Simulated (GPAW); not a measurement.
**Energy-loss spectra of CsSnI3 at finite momentum**

What would EELS show for CsSnI3 at finite q? The cell comes from an older database entry, whose edges can differ from later determinations, mostly by under a per cent.

Calculated with GPAW 26.7.0; DFT, PBE, plane-wave PAW (GPAW data sets), scalar-relativistic, RPA, finite momentum transfer.

The database entry behind the starting cell lists a temperature of 500 K, so it need not match the best structure at ambient conditions.

**1. Set-up**

It takes space group Pm-3m (No. 221, cubic). Conventional cell: a = 6.206 Å, b = 6.206 Å, c = 6.206 Å, α = 90.00°, β = 90.00°, γ = 90.00°. Nearest to Cs lie 12 I at 4.39 Å. I has 2 Sn at 3.10 Å and 4 Cs at 4.39 Å nearest. Sn has 6 I at 3.10 Å nearest. Farther neighbours and most contacts between anions are not listed.

**2. Ground state**

The self-consistent density comes first; it also tells whether there is a gap, which decides the occupations and the need for a Drude term.

This step: DFT, PBE, plane-wave PAW (GPAW data sets), scalar-relativistic, ground state (GPAW 26.7.0).

gs.py

```python
from ase import Atoms
from ase.dft.bandgap import bandgap
from gpaw import GPAW, PW, FermiDirac

atoms = Atoms(['Cs', 'I', 'I', 'I', 'Sn'],
              cell=[[6.205700000000, 0.000000000000, 0.000000000000],
                    [0.000000000000, 6.205700000000, 0.000000000000],
                    [0.000000000000, 0.000000000000, 6.205700000000]],
              scaled_positions=[[0.000000000000, 0.000000000000, 0.000000000000],
                                [0.500000000000, 0.500000000000, 0.000000000000],
                                [0.500000000000, 0.000000000000, 0.500000000000],
                                [0.000000000000, 0.500000000000, 0.500000000000],
                                [0.500000000000, 0.500000000000, 0.500000000000]],
              pbc=[True, True, True])
atoms.calc = GPAW(mode=PW(500), xc='PBE', kpts={'size': (4, 4, 4), 'gamma': True},
                  occupations=FermiDirac(0.05), maxiter=150, txt='gs.txt')
print('energy (eV)', atoms.get_potential_energy())
print('Fermi level (eV)', atoms.calc.get_fermi_level())
print('valence electrons', atoms.calc.get_number_of_electrons())
print('gap (eV)', bandgap(atoms.calc, output=None)[0])
print('direct gap (eV)', bandgap(atoms.calc, direct=True, output=None)[0])
atoms.calc.write('gs.gpw')
```

Started as:

```bash
> OMP_NUM_THREADS=1 python gs.py
```

Numbers of over 12 decimals in the logs are rounded to 6 here.

Log:

```text
__  _  _
 | _ |_)|_||  |
 |__||  | ||/\| - 26.7.0

Versions:
  Python: 3.12.14
  ASE:    3.29.0
  Numpy:  2.5.5
  Scipy:  1.18.1
  Libxc:  7.0.0

Input parameters:
  mode=PW(ecut=500.0),
  kpts=MonkhorstPack(size=(4, 4, 4), gamma=True),
  maxiter=150,
  occupations=Occupations(name='fermi-dirac', width=0.05, fixmagmom=False),
  xc=XC(name='PBE')

Diagonalizing LCAO Hamiltonian
Converting LCAO to pw mode
[...]
|         14 |        -1.260 |     2.000 |
|         15 |        -1.260 |     2.000 |
[...]
|         24 |         8.179 |     0.000 |
|         25 |         8.179 |     0.000 |

Gap: 0.284 eV
Transition (v -> c):
  (s=0, k=9, n=21, [0.50, 0.50, 0.50]) -> (s=0, k=9, n=22, [0.50, 0.50, 0.50])
No difference between direct/indirect transitions

--- standard output ---
energy (eV) -14.063610
Fermi level (eV) 3.603817
valence electrons 44.0
gap (eV) 0.284015
direct gap (eV) 0.284015
[key lines of the parts left out:]
Converged in 8 steps
Free energy:     -14.064203
dipole moment: (-65.277215, -65.277215, -65.277215)  # |e|*Ang
```

Run time: 24 s. Hardware: 1 thread of Arm Neoverse V2, shared host; peak memory 0.24 GiB.

Numbers from this step:

```
energy                 : -14.06 eV
Fermi energy           : 3.604 eV
gap on the k-mesh      : 0.2840 eV
direct gap on the mesh : 0.2840 eV
electrons              : 44
```

There is a gap, 0.28 eV on this mesh (points off the mesh can give less).

**3. Bands for the response**

At the fixed density, many empty bands are solved on the mesh of the response, since the spectrum sums over them.

This step: DFT, PBE, plane-wave PAW (GPAW data sets), scalar-relativistic, bands at fixed density (GPAW 26.7.0).

nscf.py

```python
from ase.dft.bandgap import bandgap
from gpaw import GPAW, FermiDirac

calc = GPAW('gs.gpw').fixed_density(kpts={'size': (4, 4, 4), 'gamma': True}, nbands=103, convergence={'bands': 97},
                                    occupations=FermiDirac(0.001), txt='nscf.txt')
print('gap (eV)', bandgap(calc, output=None)[0])
print('direct gap (eV)', bandgap(calc, direct=True, output=None)[0])
print('top band over the Fermi level (eV)', min(calc.get_eigenvalues(kpt=k)[96] for k in range(len(calc.get_ibz_k_points()))) - calc.get_fermi_level())
calc.write('full.gpw', mode='all')
```

Started as:

```bash
> OMP_NUM_THREADS=1 python nscf.py
```

Log:

```text
Diagonalizing LCAO Hamiltonian
Converting LCAO to pw mode
convergence criteria:
- Maximum integral of absolute [eigenst]ate change: 4e-08 eV^2 / valence electron
maximum number of iterations: 150

SCF iterations
|iter     |      energy | eigst |  dens |
|iter:   1||             | +3.71 |       |
|iter:   2||             | +2.44 |       |
|iter:   3||             | +1.53 |       |
[...]
|iter:  38||             | -7.18 |       |
|iter:  39||             | -7.26 |       |
|iter:  40||             | -7.43c|       |
SCF steps: 40
  __  _  _
 | _ |_)|_||  |
 |__||  | ||/\| - 26.7.0

Versions:
  Python: 3.12.14
  ASE:    3.29.0
  Numpy:  2.5.5
  Scipy:  1.18.1
  Libxc:  7.0.0

Input parameters:
  mode=PW(ecut=500.0),
  convergence={'bands': 97},
  gpts=array([35, 35, 35]),
  kpts=MonkhorstPack(size=(4, 4, 4), gamma=True),
  maxiter=150,
  nbands=103,
  occupations=Occupations(name='fermi-dirac', width=0.001, fixmagmom=False),
  parallel={},
  xc=XC(name='PBE')

--- standard output ---
gap (eV) 0.284015
direct gap (eV) 0.284015
top band over the Fermi level (eV) 22.638000
```

The job ended after 6.4 min (1 thread; peak memory 0.35 GiB).

**4. Loss at finite momentum**

At finite momentum transfer the loss function −Im 1/ε shows plasmons and single-particle transitions.

This step: DFT, PBE, plane-wave PAW (GPAW data sets), scalar-relativistic, RPA, finite momentum transfer (GPAW 26.7.0).

eels.py

```python
import numpy as np
from gpaw.response.df import DielectricFunction

df = DielectricFunction('full.gpw', frequencies={'type': 'nonlinear', 'domega0': 0.03, 'omega2': 8},
                        ecut=50,
                        eta=0.1,
                        nbands=97,
                        txt='df.txt')
for i, q_c in enumerate([[0.0000000000, 0.2500000000, 0.0000000000], [0.0000000000, 0.5000000000, 0.0000000000]]):
    df.get_eels_spectrum(xc='RPA', q_c=np.array(q_c), filename=f'eels_{i}.csv')
```

Started as:

```bash
> OMP_NUM_THREADS=1 python eels.py
```

Log:

```text
Using integrator: PointIntegrator
NonLinearFrequencyDescriptor(from 0.000 to 46.201 eV, 455 points)
Nonperiodic BCs:  [False False False]
Using integrator: PointIntegrator
NonLinearFrequencyDescriptor(from 0.000 to 46.201 eV, 455 points)
Nonperiodic BCs:  [False False False]

Calculating chi0 body with:
    Ground state adapter containing:
    Number of spins: 1
    Number of kpoints: 64
    Number of irreducible kpoints: 10
    Number of completely occupied states: 22
    Number of partially occupied states: 22

    Linear response parametrization:
    q_c: [0.0, 0.25, 0.0]
    Number of frequency points: 455
    Planewave cutoff: 50.0
    Number of bands: 97
    Number of planewaves: 191
    Broadening (eta): 0.1

Integrating chi0 body.

Symmetries of q_c:
    Direct symmetries (Uq -> q): 8
    Indirect symmetries (TUq -> q): 0
In total 8 allowed symmetries.

24 groups of equivalent kpoints. 62.5% reduction.

Integral kind: spectral function
```

Elapsed: 64 s, on 1 thread; peak memory 1 GiB.

Numbers from this step:

| Item | Value |
| --- | --- |
| centre of weight of the strongest loss peak in the window | 16.61 eV |

The loss function −Im 1/ε(q,E) has structure finer than the step of the table below, so its rows give means over 0.5 eV, whole bins alone (the curve runs from 0 to 22.6 eV). Peaks (eV: height): q = 0.25 Å⁻¹ 5.56: 0.404, 9.82: 0.816, 11.25: 0.816, 14.22: 0.931, 16.64: 1.45, 17.61: 1.35, 21.22: 1.01; q = 0.51 Å⁻¹ 7.44: 0.435, 9.68: 0.564, 14.77: 0.974, 16.64: 1.22, 17.17: 1.32, 21.22: 1.06.

The momentum lies along (0.00, 1.00, 0.00); shown as far as the bands summed reach, 23 eV; sum at mesh points, not converged in k. The loss function −Im 1/ε(q,E) by energy loss; means over each step:

| energy loss (eV) | q = 0.25 Å⁻¹ | q = 0.51 Å⁻¹ |
| --- | --- | --- |
| 0.5 | 0.00156 | 6.0e-4 |
| 1.0 | 0.00716 | 0.00137 |
| 1.5 | 0.00644 | 0.00225 |
| 2.0 | 0.0243 | 0.00439 |
| 2.5 | 0.0457 | 0.0200 |
| 3.0 | 0.0813 | 0.0560 |
| 3.5 | 0.122 | 0.0661 |
| 4.0 | 0.106 | 0.0470 |
| 4.5 | 0.133 | 0.0492 |
| 5.0 | 0.162 | 0.0949 |
| 5.5 | 0.349 | 0.0917 |
| 6.0 | 0.225 | 0.0972 |
| 6.5 | 0.282 | 0.137 |
| 7.0 | 0.360 | 0.243 |
| 7.5 | 0.424 | 0.402 |
| 8.0 | 0.404 | 0.321 |
| 8.5 | 0.343 | 0.328 |
| 9.0 | 0.448 | 0.378 |
| 9.5 | 0.656 | 0.460 |
| 10.0 | 0.667 | 0.435 |
| 10.5 | 0.626 | 0.489 |
| 11.0 | 0.690 | 0.468 |
| 11.5 | 0.745 | 0.545 |
| 12.0 | 0.569 | 0.486 |
| 12.5 | 0.558 | 0.571 |
| 13.0 | 0.755 | 0.659 |
| 13.5 | 0.787 | 0.711 |
| 14.0 | 0.868 | 0.788 |
| 14.5 | 0.779 | 0.765 |
| 15.0 | 0.864 | 0.883 |
| 15.5 | 0.879 | 0.824 |
| 16.0 | 1.02 | 1.04 |
| 16.5 | 1.21 | 1.15 |
| 17.0 | 1.09 | 1.14 |
| 17.5 | 1.17 | 1.12 |
| 18.0 | 1.04 | 1.05 |
| 18.5 | 0.918 | 0.957 |
| 19.0 | 0.751 | 0.836 |
| 19.5 | 0.700 | 0.842 |
| 20.0 | 0.748 | 0.750 |
| 20.5 | 0.742 | 0.777 |
| 21.0 | 0.920 | 0.933 |
| 21.5 | 0.835 | 0.876 |
| 22.0 | 0.617 | 0.701 |

**5. Summary of results**

* centre of weight of the strongest loss peak in the window (loss at finite momentum, q = 0.25 per Å): 16.6 eV

**Reading.** At q = 0.25 Å⁻¹ the loss function has distinct maxima near 14.2 eV, 16.6 eV, 17.6 eV and 21.2 eV. Heights and fine structure depend on the k-mesh and the broadening typed. Spin-orbit coupling is left out although heavy atoms are present. The window ends at 23 eV, and stronger loss can lie above it. Excitons are missing, and the PBE gap sets the onset of loss too low as a rule.

[Machine, clock and banner lines and Python warnings are left out of the logs.]

[Logs are printed without paths, hosts, clocks, repeated set-up lines and the standing remarks that a program may print on its own settings, such as how far it seeks lower states.]

[Hosts, paths, dates, database ids (printed as entryN), source tags and the programs' standing remarks are cut or masked in the printed files.]
